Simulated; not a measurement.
# SnO2 (P4_2/mnm): Al_Sn-Sb_O, q = −1, part 2 of 2

How does the lattice of SnO2 (P4_2/mnm) respond to Al_Sn-Sb_O at charge −1, and which states lie at the filling edge? The model is a cell of 72 host atoms with 1 Sn and 1 O taken out and 1 Al and 1 Sb put in.

Plane-wave PAW DFT, r2SCAN; relaxation and single points of a defect supercell at fixed charge in a uniform background.

So far: The starting structure; Relaxation, r2SCAN.

## 2. Relaxation, r2SCAN (continued)

Level of this step: plane-wave PAW DFT, r2SCAN; relaxation of all atoms of a defect supercell at fixed charge in a uniform background; PAW set soft_1.

Relaxation path:

```csv
step,energy less that of the first step (eV),largest force component (eV/Å)
1,0.0000,19.5822
2,-7.4020,7.9895
3,-10.5491,4.8038
4,-12.0832,0.9322
5,-12.2470,0.4758
6,-12.3288,0.4467
7,-12.4177,0.4059
8,-12.5161,0.5375
9,-12.6369,0.5072
10,-12.8423,0.5062
11,-13.0645,0.5421
12,-13.0849,0.5263
13,-13.1058,0.3549
14,-13.1294,0.2721
15,-13.1439,0.0889
16,-13.1427,0.1129
17,-13.1465,0.0167
```

Relaxation step 16 was tried and not accepted.

The atoms that moved most (Å, from the sites as typed, ahead of the random displacement, the mean shift of all atoms taken out):

```csv
atom,dx,dy,dz,length
Al68,1.317,-0.312,-0.006,1.354
Sb18,0.217,0.835,0.017,0.863
O54,-0.296,0.193,0.000,0.353
O45,0.228,0.051,-0.117,0.262
O15,-0.236,-0.081,-0.004,0.249
O51,0.218,0.047,0.109,0.248
O9,-0.231,-0.079,0.005,0.244
O28,-0.017,0.100,-0.129,0.164
```

The largest force component ends at 0.0167 eV/Å, within the tolerance of 0.02 eV/Å. The energy fell by 13.15 eV, counted from the randomly displaced start.

Neighbours of the ideal centre at the end:

```csv
atom,distance (Å)
Sb18,0.523
Al68,2.085
O34,2.423
O28,2.469
O51,2.538
O45,2.547
Sn7,2.885
Sn13,2.886
```

## 3. Levels and charges at this geometry

The relaxed structure is kept and the sampling changed to a 2×2×2 shifted mesh. This run also reports how far each state near the gap is spread, and the spin density at the nuclei.

The sampling is now a 2×2×2 shifted mesh.

Input file qm1_M1.point/input.yaml:

```yaml
crystal:
  checkpoint: "../qm1_M1.relax.run"
  host: checkpoint
total_charge: -1
basis:
  ecutwfc: 500
  xc_grid: 2
hamiltonian:
  xc: r2scan
  pseudopotentials: { kind: paw, paw: { folder: soft_1 } }
kpoints:
  mp_grid: { grid: [2, 2, 2], shift: [0.5, 0.5, 0.5] }
magnetization:
  spin_polarized: true
  initial_magnetization: 1
  spin_locking: { lock_magnetization: hard }
scf:
  occupations: { method: fermi_dirac, width: 0.01 }
  max_iter: 60
output:
  forces: true
  eigenvalues: true
  charged_corrections:
    epsilon: [4.6, 4.6, 4.91]
    static_epsilon: [13.48, 13.48, 10.42]
    defect_position: [0.423514, 0.423514, 0.666667]
  eigenstates: { localisation: true }
  populations: true
  efg: {}
checkpoint:
  read: "../qm1_M1.relax.run"
  write: "../qm1_M1.point.run"
  compress: false
  write_wavefunctions: false
  write_every: 100000
```

Launch:

```sh
$ dft run input.yaml --threads 8 --pin off --max-ram 15073MiB --backend cpu --events-out ev --progress --plain --runs-dir out
```

Numbers of over 12 decimals in the logs are rounded to 6 here.

Output:

```text
[...]
crystal.checkpoint: the structure is that of <dir>, a `relax` run, at its step 17: its result, under r2scan at a charge of -1 e; 72 atoms read, 0 with a starting moment; crystal.structure_sha256 for this input is
Sn, Sb: output.efg is read without spin–orbit coupling, which moves field gradients at and beside such atoms by some per cent and up to a factor of two; PAW files take it under magnetization.noncollinear and magnetization.spin_orbit
[...]
Crystal: 72 atoms, lattice volume = 869.415 Å³
Basis set: ecut = 500 eV, 22119 PW (Γ), exchange–correlation on 144×144×144 points (8 copies of the dense FFT grid, shifted against one another)
Bands: 384, of which v1, the nominal top of the filled ones, is band 312 counted from 1 (311 counted from 0)
Symmetry: 1 space group operations
[...]
k-points: 4 of 8 (time reversal used)
[...]
Stability of the state it starts from, as read at its close in the collinear treatment: not read, because the mixer in use, unlike msr1, does not test its closes by its own steps (another_mixer); its run was given moments
Starting moments: Σ|m| = 1 μB on 72 of 72 sites; this step starts from the density that it was given
[...]
SCF iter  10: F=-172649.091041 eV  HF=-172649.091041 eV  |F-HF|=1.72e-9  |Δ(HF+E_count)|=   2.25e-8  Δρ=5.89e-7 (↑5.87e-7 ↓5.89e-7)  dr2=7.93e-9  dr2_τ=7.38e-11  dr2_m=1.90e-10  M=1.000 μB ∫|m|=1.113 μB  ethr=5.85e-12  ⟨swp⟩=4.1  Hψ=9389  notcnv=0
SCF 1 converged in 10 iterations: F = -172649.091041 eV  dr2 = 7.93e-9
[...]
this state was not tested for a lower state beside it, because the mixer in use, unlike msr1, does not test its closes by its own steps (another_mixer; see scf.mixing.algorithm and scf.lower_state_search)
SCF converged after 10 iterations
Magnetization: 1.0000 μB (312.0000 up, 311.0000 down)
Absolute magnetization: 1.1215 μB (∫|ρ↑−ρ↓|, with the PAW one-centre terms)
[...]
Per-site moments (μB) at R_I (Å): [(0.000413694, 0.826201), (0.00121394, 0.844529), (0.00153642, 0.852133), [... 69 left out ...]
Free energy (F): -172649.091041 eV
[...]
Internal energy: -172649.091041 eV  (E = F + TS)
E sigma→0 (E₀):  -172649.091041 eV
Fermi energy:    11.882382 (↑ 11.978110, ↓ 11.633680) eV
[...]
--- Forces (eV/Å), atoms counted from 1 ---
  atom   1  Sn     0.00117973    -0.00139788     0.04172398
  atom   2  Sn     0.00169873     0.00548245     0.00280774
  [... 4 atoms left out ...]
  atom   7  Sn     0.03128257     0.08322028     0.06682545
  [... 5 atoms left out ...]
  atom  13  Sn    -0.03308552    -0.04342489     0.00189285
  [... 4 atoms left out ...]
  atom  18  Sb     0.08133541    -0.05203342    -0.17376293
  [... 9 atoms left out ...]
  atom  28  O     -0.04395144    -0.03861439     0.04890484
  [... 5 atoms left out ...]
  atom  34  O     -0.05711233     0.13151733     0.10080477
  [... 10 atoms left out ...]
  atom  45  O     -0.03335935    -0.01165905     0.01049113
  [... 5 atoms left out ...]
  atom  51  O      0.04675097    -0.00416842     0.02902439
  [... 10 atoms left out ...]
  atom  62  Sn     0.00648444    -0.04183574    -0.03177925
  [... 5 atoms left out ...]
  atom  68  Al    -0.04373121     0.01039237     0.04057460
  [... 2 atoms left out ...]
  atom  71  O      0.03019713     0.00617559    -0.01461816
  [... 1 atom left out ...]
  max |Σ_I F_I| component: 1.80e-3 eV/Å
--- PAW observables at the nuclei: V_zz in 10²¹ V/m², potentials from the cell's mean, atoms counted from 1 ---
  [... 12 lines on atoms farther from the defect left out ...]
  atom   7  Sn V_zz =   -17.020804   η = 0.1850   by run symmetry: allowed
            electrostatic potential = -8175.804853 V   contact ρ = 1310831.283934 e/Å³   contact ρ_s (e/Å³): all electrons +4.801147, valence +4.692321
  [... 10 lines on atoms farther from the defect left out ...]
  atom  13  Sn V_zz =   -18.412008   η = 0.1703   by run symmetry: allowed
[...]
atom  18  Sb V_zz =   -43.583731   η = 0.7595   by run symmetry: allowed
[...]
atom  28  O  V_zz =    +9.035950   η = 0.8089   by run symmetry: allowed
[...]
atom  34  O  V_zz =    -8.790140   η = 0.9038   by run symmetry: allowed
[...]
atom  45  O  V_zz =    -8.407683   η = 0.7516   by run symmetry: allowed
[...]
atom  51  O  V_zz =    -8.474519   η = 0.7346   by run symmetry: allowed
[...]
atom  62  Sn V_zz =    -5.218391   η = 0.9362   by run symmetry: allowed
[...]
atom  68  Al V_zz =    +2.035905   η = 0.7428   by run symmetry: allowed
[...]
atom  71  O  V_zz =    -7.504688   η = 0.3920   by run symmetry: allowed
[...]
F Makov-Payne    = n/a  (the rows are of the electrons' constant alone; dft place-levels tells what screens the charge)
[...]
--- Band table (eV; the first three rows and the last of 8) ---
[...]
[... further k-points left out ...]
--- Löwdin populations: 72 sites ---
  site symbol       q [e]    m [muB]
     0     Sn     12.1600     0.0017
     1     Sn     12.1513     0.0039
  [... 4 atoms left out ...]
     6     Sn     12.5799     0.0365
  [... 5 atoms left out ...]
    12     Sn     12.5836     0.0254
  [... 4 atoms left out ...]
    17     Sb     14.5494     0.5504
  [... 9 atoms left out ...]
    27      O      6.8791     0.0456
  [... 5 atoms left out ...]
    33      O      6.8730     0.0524
  [... 10 atoms left out ...]
    44      O      6.8760     0.0165
  [... 5 atoms left out ...]
    50      O      6.8760     0.0172
  [... 10 atoms left out ...]
    61     Sn     12.1463     0.0032
  [... 5 atoms left out ...]
    67     Al      1.8697     0.0019
  [... 2 atoms left out ...]
    70      O      6.8669     0.0015
  [... 1 atom left out ...]
  spilling = 0.005209 (of n_electrons = 623.000000)
```

Run time: 3.3 min. Hardware: 8 threads of Arm Neoverse V2, shared host; peak memory 11 GiB.

Under r2SCAN at a 2×2×2 shifted mesh the largest force component on this structure is 0.17 eV/Å, so it isn't at rest in these settings.

States next to the filling edge at the first k-point, on the run's own zero (eigenstates.tsv). The participation number counts the atoms that a state is spread over, of 72; bands count from 0.

```csv
spin,band,energy (eV),occupation,participation,largest share on,share
down,305,8.597,1.00,24.0,O17,0.11
down,306,8.661,1.00,18.9,O34,0.17
down,307,8.755,1.00,7.5,O28,0.33
down,308,8.932,1.00,27.9,O34,0.09
down,309,10.793,1.00,9.6,Sb18,0.27
down,310,11.169,1.00,10.4,Sb18,0.21
down,311,12.212,0.00,48.9,Sb18,0.09
down,312,12.744,0.00,9.3,Sb18,0.30
down,313,13.620,0.00,49.8,Sb18,0.06
down,314,13.802,0.00,49.9,Sn2,0.05
down,315,13.875,0.00,56.7,Sn49,0.04
up,306,8.636,1.00,20.5,O34,0.15
up,307,8.717,1.00,7.6,O28,0.33
up,308,8.908,1.00,30.3,O34,0.07
up,309,10.641,1.00,8.4,Sb18,0.29
up,310,11.054,1.00,10.1,Sb18,0.22
up,311,11.674,1.00,6.6,Sb18,0.36
up,312,12.310,0.00,53.6,Sb18,0.07
up,313,13.531,0.00,48.9,Sn32,0.04
up,314,13.769,0.00,47.9,Sn2,0.04
up,315,13.854,0.00,59.6,Sn49,0.04
up,316,14.345,0.00,57.0,Sn43,0.05
```

Under r2SCAN at the first k-point of a 2×2×2 shifted mesh, the highest filled state is spin up, spread over 7 of 72 atoms, and the lowest empty one, 0.54 eV above it, is spin down, spread over 49 of 72 atoms.

Valence electrons by atom (Löwdin), nearest atoms first, with the excess over far atoms of the same element, which can also hold differences between inequivalent host sites (the log counts sites from 0):

```csv
atom,distance from the centre (Å),electrons,excess
Sb18,0.52,14.549,-
Al68,2.09,1.870,-
O34,2.42,6.873,0.003
O28,2.47,6.879,0.009
O51,2.54,6.876,0.006
O45,2.55,6.876,0.006
Sn7,2.88,12.580,0.426
Sn13,2.89,12.584,0.429
```

The largest moments in the atoms' spheres: Sb18 0.16, O34 0.05, O28 0.04, O35 0.04, O51 0.02, O10 0.02 μB.

Isotropic hyperfine couplings from the contact spin densities (Fermi contact term with core polarisation, no dipolar part), the largest:

```csv
atom,isotope,distance from the centre (Å),contact spin density (e/Å³),A (MHz)
Sb18,121Sb,0.52,15.1,2402.0
Sn7,119Sn,2.88,4.80,-1192.5
Sn13,119Sn,2.89,2.62,-649.8
Sn14,119Sn,5.72,2.01,-500.5
Sn44,119Sn,5.22,1.84,-456.0
Sn50,119Sn,4.11,1.62,-403.6
Sn38,119Sn,5.23,1.60,-398.1
Sn8,119Sn,6.55,0.891,-221.3
Sn2,119Sn,6.55,0.849,-210.8
Sn31,119Sn,3.88,0.740,-183.8
```

## 4. What came out

```
charge                                                                 : −1
total moment                                                           : 1.00 μB, locked in the input
energy gained in the first finished relaxation of this state as set up : 13.15 eV, from the randomly displaced start
largest displacement from the ideal sites                              : 1.35 Å
atoms nearest to the centre                                            : Sb 0.52, Al 2.09, O 2.42, O 2.47, O 2.54, O 2.55 Å
highest filled state at the first k-point                              : spin up, spread over 7 of 72 atoms
lowest empty state at the first k-point                                : 0.54 eV above it, spin down, spread over 49 of 72 atoms
```

At charge −1 the cell relaxes by 13.15 eV from its start (a figure that depends in part on that start) in its first finished relaxation; after the last one (r2SCAN) atoms stand up to 1.35 Å from the ideal sites; at the first k-point the highest filled state is spread over 7 of 72 atoms and the lowest empty one lies 0.54 eV above it. The energy fell by 13.146 eV from the randomly displaced start; against the sites as typed, Al68 ends farthest off, by 1.35 Å, once the mean shift is taken out. What this leaves open: r2SCAN makes the gap too small and tends to spread out bound carriers; spin–orbit coupling, which can matter with heavy atoms, is left out; force components of up to 0.17 eV/Å remain in a run at the final settings.

[Logs are printed without paths, hosts, clocks, repeated set-up lines and the standing remarks that a program may print on its own settings, such as how far it seeks lower states.]

[Hosts, paths, dates, database ids (printed as entryN), source tags and the programs' standing remarks are cut or masked in the printed files.]

[A defect's name tells the site on which it was built; relaxed atoms can leave that site.]

[For some hosts the program warned that the k-mesh of the response run may be too coarse for force constants and the static dielectric constant; such warnings are not shown here.]
